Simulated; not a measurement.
# V_S (site 1) (+2) in a 56-atom cell of SrAl2S4 (Cccm), part 2 of 2

Aim: the structure, spin and electronic states of V_S (site 1) in SrAl2S4 (Cccm) with charge +2. The model is a cell of 56 host atoms with 1 S taken out.

Plane-wave PAW DFT, PBEsol; relaxation and single points of a defect supercell at fixed charge in a uniform background.

So far: Starting point; Relaxation, PBEsol.

## 3. Single point

Level of this step: plane-wave PAW DFT, PBEsol; single point of a charged defect supercell on the structure relaxed with PBEsol.

The relaxed structure is kept and the sampling changed to a 2×2×2 shifted mesh. This run also reports how far each state near the gap is spread.

The sampling is now a 2×2×2 shifted mesh.

qp2.point/input.yaml reads:

```yaml
crystal:
  checkpoint: "../qp2.relax.run"
  host: checkpoint
total_charge: 2
basis:
  ecutwfc: 420
  xc_grid: 2
hamiltonian:
  xc: pbesol
kpoints:
  mp_grid: { grid: [2, 2, 2], shift: [0.5, 0.5, 0.5] }
scf:
  occupations: { method: fermi_dirac, width: 0.01 }
  max_iter: 100
output:
  forces: true
  eigenvalues: true
  charged_corrections:
    epsilon: [5.15, 4.65, 4.64]
    static_epsilon: [9.32, 8.46, 7.92]
    defect_position: [0.322457, 0.677543, 0.588355]
  eigenstates: { localisation: true }
  populations: true
  band_densities: [{ bands: [v1, v1] }, { bands: [c1, c1] }]
  write_density: true
  write_potential: true
  volumetric_format: npy
checkpoint:
  read: "../qp2.relax.run"
  write: "../qp2.point.run"
  compress: false
  write_wavefunctions: false
  write_every: 100000
```

Launch:

```sh
$ dft run input.yaml --threads 4 --pin off --max-ram 6594MiB --backend cpu --events-out ev --progress --plain --runs-dir out
```

Numbers of over 12 decimals in the logs are rounded to 6 here.

The log of the run:

```text
[...]
Warning: at least one further symmetry operation maps every atom of the structure, as the run holds it, onto an atom to within 2.04e-5 (fractional), and is not used: no operation is sought that the atoms, as the run holds them, miss by more than 2.00e-5, [...]
crystal.checkpoint: the structure is that of <dir>, a `relax` run, at its step 11: its result, under pbesol at a charge of 2 e; 55 atoms read, 0 with a starting moment; crystal.structure_sha256 for this input is
[...]
Crystal: 55 atoms, lattice volume = 1277.713 Å³
Basis set: ecut = 420 eV, 24919 PW (Γ), exchange–correlation on 200×162×160 points (8 copies of the dense FFT grid, shifted against one another)
Bands: 211, of which v1, the nominal top of the filled ones, is band 156 counted from 1 (155 counted from 0)
Symmetry: 1 space group operations
[...]
k-points: 4 of 8 (time reversal used)
[...]
iter 1 solved again at ethr=8.62e-7 eV; its pass at ethr=3.10e-3 eV (dr2=2.69e-3 eV) is discarded
[...]
SCF iter   6: F=-63853.205891 eV  HF=-63853.205891 eV  |F-HF|=1.99e-7  |Δ(HF+E_count)|=   1.66e-6  Δρ=1.76e-6  dr2=9.33e-8  ethr=3.21e-11  ⟨swp⟩=12.5  Hψ=7609  notcnv=0
SCF 1 converged in 6 iterations: F = -63853.205891 eV  dr2 = 9.33e-8
[...]
SCF converged after 6 iterations
Free energy (F): -63853.205891 eV
[...]
Internal energy: -63853.205891 eV  (E = F + TS)
E sigma→0 (E₀):  -63853.205891 eV
Fermi energy:    5.657724 eV
[...]
--- Forces (eV/Å), atoms counted from 1 ---
  atom   1  Sr    -0.00105585     0.00096397     0.01065460
  atom   2  Sr    -0.00889875    -0.00592872     0.00771284
  [... 3 atoms left out ...]
  atom   6  Sr    -0.00902195    -0.00624227    -0.00752763
  [... 3 atoms left out ...]
  atom  10  Al    -0.02297271     0.02145043     0.00015630
  [... 1 atom left out ...]
  atom  12  Al     0.00006626    -0.01183225    -0.00016136
  atom  13  Al     0.03269536     0.01948870     0.00028229
  [... 14 atoms left out ...]
  atom  28  S     -0.02490273    -0.02608238     0.00017631
  atom  29  S     -0.00939468     0.00635844     0.00020504
  atom  30  S      0.00347543    -0.00954489     0.00013784
  [... 14 atoms left out ...]
  atom  45  S     -0.00000536     0.00265396     0.01226638
  [... 9 atoms left out ...]
  atom  55  S     -0.00027166     0.00277127    -0.01261604
  max |Σ_I F_I| component: 2.14e-4 eV/Å
[...]
F Makov-Payne    = n/a  (the rows are of the electrons' constant alone; dft place-levels tells what screens the charge)
[...]
--- Band table (eV) ---
[...]
[... further k-points left out ...]
--- Löwdin populations: 55 sites ---
  site symbol       q [e]
     0     Sr      8.3089
     1     Sr      8.3107
  [... 3 atoms left out ...]
     5     Sr      8.3107
  [... 3 atoms left out ...]
     9     Al      2.4104
  [... 1 atom left out ...]
    11     Al      2.4177
    12     Al      2.3854
  [... 14 atoms left out ...]
    27      S      6.4581
    28      S      6.5956
    29      S      6.5403
  [... 14 atoms left out ...]
    44      S      6.5273
  [... 9 atoms left out ...]
    54      S      6.5273
  spilling = 0.012185 (of n_electrons = 312.000000)
--- Band densities, each state counted as filled ---
  window                                       electrons  max residual (eV)  cut levels
  bands: [v1, v1]                               2.000000             3.5e-9           0
  bands: [c1, c1]                               2.000000             1.5e-4           0
```

The job ended after 22 s (4 threads of AMD EPYC 9R45, shared host; peak memory 4.8 GiB; 85 s of CPU time).

Reading the cycles: dr2 is the Hartree energy of the density residual (eV), the measure of convergence; HF is the Harris–Foulkes estimate of the energy, which meets the free energy F at convergence.

Under PBEsol at a 2×2×2 shifted mesh the largest force component on this structure is 0.03 eV/Å.

States next to the filling edge at the first k-point, on the run's own zero (eigenstates.tsv). The participation number counts the atoms that a state is spread over, of 55; bands count from 0.

```csv
spin,band,energy (eV),occupation,participation,largest share on,share
both,150,3.912,2.00,31.3,S31,0.06
both,151,3.986,2.00,25.6,S49,0.08
both,152,4.028,2.00,27.6,S50,0.07
both,153,4.136,2.00,29.6,S36,0.06
both,154,4.195,2.00,23.5,S42,0.07
both,155,4.297,2.00,19.6,S38,0.07
both,156,7.006,0.00,4.1,Al13,0.47
both,157,7.730,0.00,12.7,Al10,0.16
both,158,8.214,0.00,39.5,Al10,0.05
both,159,8.255,0.00,34.7,Al10,0.08
both,160,8.306,0.00,33.4,Al10,0.06
```

Under PBEsol at the first k-point of a 2×2×2 shifted mesh, the highest filled state is spread over 20 of 55 atoms, and the lowest empty one, 2.71 eV above it, is spread over 4 of 55 atoms.

Valence electrons by atom (Löwdin), nearest atoms first, with the excess over far atoms of the same element, which can also hold differences between inequivalent host sites (the log counts sites from 0):

```csv
atom,distance from the centre (Å),electrons,excess
Al13,2.71,2.385,-0.054
S29,3.16,6.596,0.044
Sr6,3.23,8.311,-0.001
Sr2,3.23,8.311,-0.001
Al10,3.45,2.410,-0.029
S28,3.47,6.458,-0.094
S30,3.69,6.540,-0.011
Al12,3.77,2.418,-0.022
```

Smooth density of the highest filled band in the ab plane at fractional z = 0.591, through the centre, with atoms of Sr and Al and S within 0.45 Å of it.

Ten even steps from '0' (0.00 × 1e-2 Å⁻³) to '9' (3.93 × 1e-2 Å⁻³), each cell a mean:
```
00000000000000000000000000000000000000000
00000000000000000000000000000000000000000
00000000000000000000000000000000000000000
00000000000000000000000000000000000000000
00000000000000000000000000000110000000000
00000000000000000000000000000123210000000
00000000000000000000000000000025522210000
00100000000000000000000000000013521641000
01221000000000000000000001000001222795100
00133100000000000000000001210000012586200
00013200000000000000000000111000000122100
00001110000000000000000000000000000000000
00000000000000000000000000000000000000000
00000000000000000000000000000000000000000
00000000000000000000000000000000000000000
00000000000000000000000000000000000000000
00000000011000000000000000000000000000000
00000000023200000000000000000000000000000
00000000013531110000000000000000000000000
00000000001331352000001110000000000000000
00000000000010397300002343100000010000000
00000000000000267410001356420000000000000
00000000000000012210000134321000000000000
00000000000000000000000001111000000000000
```
Columns run along a (14.7 Å), rows up along b (12.0 Å). Atoms in or near the plane, at fractional coordinates: Sr at (0.37, 0.89), Sr at (0.87, 0.38), Al at (0.02, 0.98), Al at (0.62, 0.38), Al at (0.13, 0.37), Al at (0.63, 0.87), S at (0.84, 0.16), S at (0.34, 0.16), S at (0.84, 0.66).

Smooth density of the lowest empty band in the ab plane at fractional z = 0.591, through the centre, with atoms of Sr and Al and S within 0.45 Å of it.

Ten steps, logarithmic in the rise over the least value, from '0' (0.00 × 1e-2 Å⁻³) to '9' (2.84 × 1e-2 Å⁻³), each cell a mean:
```
33331001000123212210000000000000000000023
45542012332112432321000000000000000000002
35553124555443233221000000000000000000000
12443135666666542321000000000000000000000
00111256777777765222100000000000000000000
00001357888887776531100000000000000000000
00001367899998876643100000000000000000000
00110257899999887654200100000000000000000
00022125789999987665310111000000000000000
00013422578999987765421011000000000000000
01101342146788887765432012100000000000000
01111133203567777665432001210000000000000
00111002210134555555432101110000000000000
00111000111001234444321000221000000010000
00011000000000011222110001122200000001000
00011100000000000001000012212221000011100
00001110000000000000000012222221100000000
00000010001100000000000001122221111000000
11100000001221000000000000001111122100000
11210000000121010000000000000011211110000
01221000000011011000000000000001121121100
10111011111000000000000000000000001222222
32210012221110000000000000000000000012233
23321001112221011000000000000000000001233
```
Columns run along a (14.7 Å), rows up along b (12.0 Å). Atoms in or near the plane, at fractional coordinates: Sr at (0.37, 0.89), Sr at (0.87, 0.38), Al at (0.02, 0.98), Al at (0.62, 0.38), Al at (0.13, 0.37), Al at (0.63, 0.87), S at (0.84, 0.16), S at (0.34, 0.16), S at (0.84, 0.66).

Electrostatic potential energy in the ab plane at fractional z = 0.591, through the centre, with atoms of Sr and Al and S within 0.45 Å of it. With pseudopotentials it is smooth inside the atoms' cores, unlike the true potential.

Values in eV, 13 rows by 16 columns, each cell a mean:
```
 -8  -9   5   8   4 -15 -11   6   7  -1  -1   7  10  10   9   2
  3  -4   5   9   7 -13 -31 -10   7  -2  -9  -2   9  10  10   9
  9   8   8   9   8   5 -11 -11   5   7  -4  -7   5   9  10   9
  9  10  10   9   9   8   6   5   7   9   8   5 -14 -12   8   9
  8   3   7   9   9   9   9   9   8   3   7   9  -4 -28  -7   9
  9  -2 -10   8   9   9   9   9   9  -4 -12   7   8  -1  -2   9
  8   4   0   6  10  10   9   9   6   1  -2   5   5  -1   3   9
  7  -4  -8   4  10  10  10  10   6  -9  -7   5   5 -19 -25   0
  6   3  -9  -7   8  10  10  10   9   0  -9  -6   7  -2 -27 -16
  6   9   4  -1  -4   3   9   9  10   9   3   0  -3   2   2  -2
  7   7   9   8 -14 -26   1   9   9   8   9   8 -14 -26  -1   7
  5  -7  -1   9   5 -17 -10   9   8  -2  -1   9   6 -18 -14   3
 -9  -4  -8   6   6   4   5   9   9   3  -9   6  10   8   4  -5
```
Columns run along a (14.7 Å; values clipped at the 3rd and 97th percentile), rows up along b (12.0 Å). Atoms in or near the plane, at fractional coordinates: Sr at (0.37, 0.89), Sr at (0.87, 0.38), Al at (0.02, 0.98), Al at (0.62, 0.38), Al at (0.13, 0.37), Al at (0.63, 0.87), S at (0.84, 0.16), S at (0.34, 0.16), S at (0.84, 0.66).

From the caveats of place-levels on the PBEsol run of this state at a 2×2×2 shifted mesh, each cut to its opening words:

- charge +2: how wide its charge is, is not read beside other atoms or cores, and a band state would take no correction
- charge +2: its alignment with the host at atomic sites is doubtful: the mean over the far sites moves by -0.1331 eV from their farther parts to their nearer, more than [...]
- charge +2: the far atoms show a dipole or second moment of the defect's charge, for which the correction takes or leaves out 0.446 eV: further moments aren't read, and [...]
- charge +2: its displacements don't fall off away from the defect: farther atoms stand 0.049 Å off the host's places

## 4. What came out

| Quantity | Value |
| --- | --- |
| charge | +2 |
| total moment | none, the run has no spin polarisation |
| energy gained in the first finished relaxation of this state as set up | 2.43 eV, from the randomly displaced start |
| largest displacement from the ideal sites | 1.17 Å |
| atoms nearest to the centre | Al 2.71, S 3.16, Sr 3.23, Sr 3.23, Al 3.45, S 3.47 Å |
| correction by place-levels, image charge and alignment (PBEsol) | 0.42 eV |
| highest filled state at the first k-point | spread over 20 of 55 atoms |
| lowest empty state at the first k-point | 2.71 eV above it, spread over 4 of 55 atoms |

**Reading.** At charge +2 the cell relaxes by 2.43 eV from its start (a figure that depends in part on that start) in its first finished relaxation; after the last one (PBEsol) atoms stand up to 1.17 Å from the ideal sites; at the first k-point the highest filled state is spread over 20 of 55 atoms and the lowest empty one lies 2.71 eV above it. place-levels (PBEsol) holds charge +2 at 0 μB, and puts (+2/+1) at 1.22 eV above the valence top, with a gap of 3.80 eV. The energy fell by 2.433 eV from the randomly displaced start; against the sites as typed, Al10 ends farthest off, by 1.17 Å. Keep in mind: PBEsol makes the gap too small and tends to spread out bound carriers.

[Logs are printed without paths, hosts, clocks, repeated set-up lines and the standing remarks that a program may print on its own settings, such as how far it seeks lower states.]

[Hosts, paths, dates, database ids (printed as entryN), source tags and the programs' standing remarks are cut or masked in the printed files.]

[A defect's name tells the site on which it was built; relaxed atoms can leave that site.]

[For some hosts the program warned that the k-mesh of the response run may be too coarse for force constants and the static dielectric constant; such warnings are not shown here.]
